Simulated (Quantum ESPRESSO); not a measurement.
Consider CsBr, space group Pm-3m.

The structure is cubic, space group Pm-3m (No. 221). Conventional cell: a = 4.387 Å, b = 4.387 Å, c = 4.387 Å, α = 90.00°, β = 90.00°, γ = 90.00°. Nearest to Cs lie 8 Br at 3.80 Å. Nearest to Br lie 8 Cs at 3.80 Å. Farther neighbours and most contacts between anions are not listed.

```
Cs Br
1.0
     4.38704    0.00000    0.00000
     0.00000    4.38704    0.00000
     0.00000    0.00000    4.38704
Cs Br
1 1
Cartesian
  0.0000 0.0000 0.0000
  2.1935 2.1935 2.1935
```

Computed with Quantum ESPRESSO 7.5: DFT PBE, scalar-relativistic, plane waves, PseudoDojo norm-conserving pseudopotentials. Settings: cutoff 55 Ry, 8×8×8 k-mesh, fixed occupations, acoustic sum rule “simple”.

Unit eigenvectors of the mass-weighted matrix after the sum rule; no LO-TO term.

The database entry behind the starting cell differs from later determinations by our own check (0.1 to 0.3 % short, probably kX units), so it need not match the best structure at ambient conditions.

Give the vibrational modes at Γ at this level of theory.

2 atoms give 6 modes, of which three are translations at zero and 3 are optical. In the optical mode the centre of mass rests, so Br takes the share M(Cs)/(M(Br) + M(Cs)) = 62 % of the kinetic energy. The highest mode in this list at Γ, 55.1 cm⁻¹, has its largest share on Br (62 % of the kinetic energy).

The modes at Γ (shares of kinetic energy by element, %):

| mode | frequency (cm⁻¹) | symmetry | Cs % | Br % |
| --- | --- | --- | --- | --- |
| 1 | 0.0 | acoustic | 62 | 38 |
| 2 | 0.0 | acoustic | 62 | 38 |
| 3 | 0.0 | acoustic | 62 | 38 |
| 4 | 55.1 | T1u | 38 | 62 |
| 5 | 55.1 | T1u | 38 | 62 |
| 6 | 55.1 | T1u | 38 | 62 |

Displacements in mode 5 (55.1 cm⁻¹), the largest set to 1:
```
Cs1  0.00  0.00 -0.60
Br2  0.00  0.00  1.00
```

Wall times in the study that this comes from, which may hold more runs than are used here (PBE, CsBr, 2 atoms, k-mesh 8×8×8, cutoff 55 Ry), on shared hosts:

| program | run | q-mesh | hardware | wall time |
| --- | --- | --- | --- | --- |
| Quantum ESPRESSO's pw.x | SCF | – | 4 MPI ranks of Arm Neoverse V2 | 7.3 s |
| Quantum ESPRESSO's ph.x | phonons by linear response | 4×4×4 | 4 MPI ranks of Arm Neoverse V2 | 34 min |
| Quantum ESPRESSO's dynmat.x | zone-centre modes, IR and Raman | – | 1 thread of Arm Neoverse V2 | 0.45 s |

Each time is that of one step. Some steps read the files of earlier runs, which need not all be listed here.

[Host names and launcher messages were left out of these logs when they were recorded.]

[Logs are printed without paths, hosts, clocks, repeated set-up lines and the standing remarks that a program may print on its own settings, such as how far it seeks lower states.]

[Hosts, paths, dates, database ids (printed as entryN), source tags and the programs' standing remarks are cut or masked in the printed files.]
